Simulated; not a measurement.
In doubt: masses and optical values from hybrid runs of this build are listed as unsure, which bears on the screening that GW takes from such a start.

Rows from a G0W0 calculation on Sr2TaGaO6 (I4/m) (G0W0 on HSE06, plane waves, PAW; PAW set soft_1; 4×4×4 mesh, 262 empty bands, screening to 96 eV, PAW set soft_1 files), in eV. Spin-orbit coupling is left out.

| row | Σx | Σc | Vxc | Z |
| --- | --- | --- | --- | --- |
| A | -12.68 | -4.13 | -17.65 | 0.84 |
| B | -26.19 | 4.32 | -22.07 | 0.79 |
| C | -12.63 | -4.11 | -17.59 | 0.84 |
| D | -26.05 | 4.31 | -21.92 | 0.79 |

Question: Which rows are filled states and which are empty ones, and how can one tell?

Filled: B and D. Empty: A and C. The sign of Σc tells: for a filled state bare exchange, which holds its interaction with itself, lies below Vxc (Σx − Vxc is -4.1 eV or lower here) and screening gives part back as a positive Σc. For an empty state Σx lies above Vxc (+5.0 eV or more) and the Coulomb hole leaves Σc negative.

Run time: 93 s on 1 × NVIDIA H100 80GB HBM3 (shared by up to 6 runs) with 2 threads of AMD EPYC 7R13 (Zen 3), shared host (G0W0, HSE06, Sr2TaGaO6, 10 atoms, k-mesh 4×4×4, cutoff 420 eV, 262 empty bands, screening cutoff 96 eV, contour deformation).

[Runs of the session that timed out or met a known fault of the program may be left out.]

[Cells called generated may have been cut or substituted from an entry of the Crystallography Open Database or the Materials Project.]

[Hosts, paths, dates, database ids (printed as entryN), source tags and the programs' standing remarks are cut or masked in the printed files.]
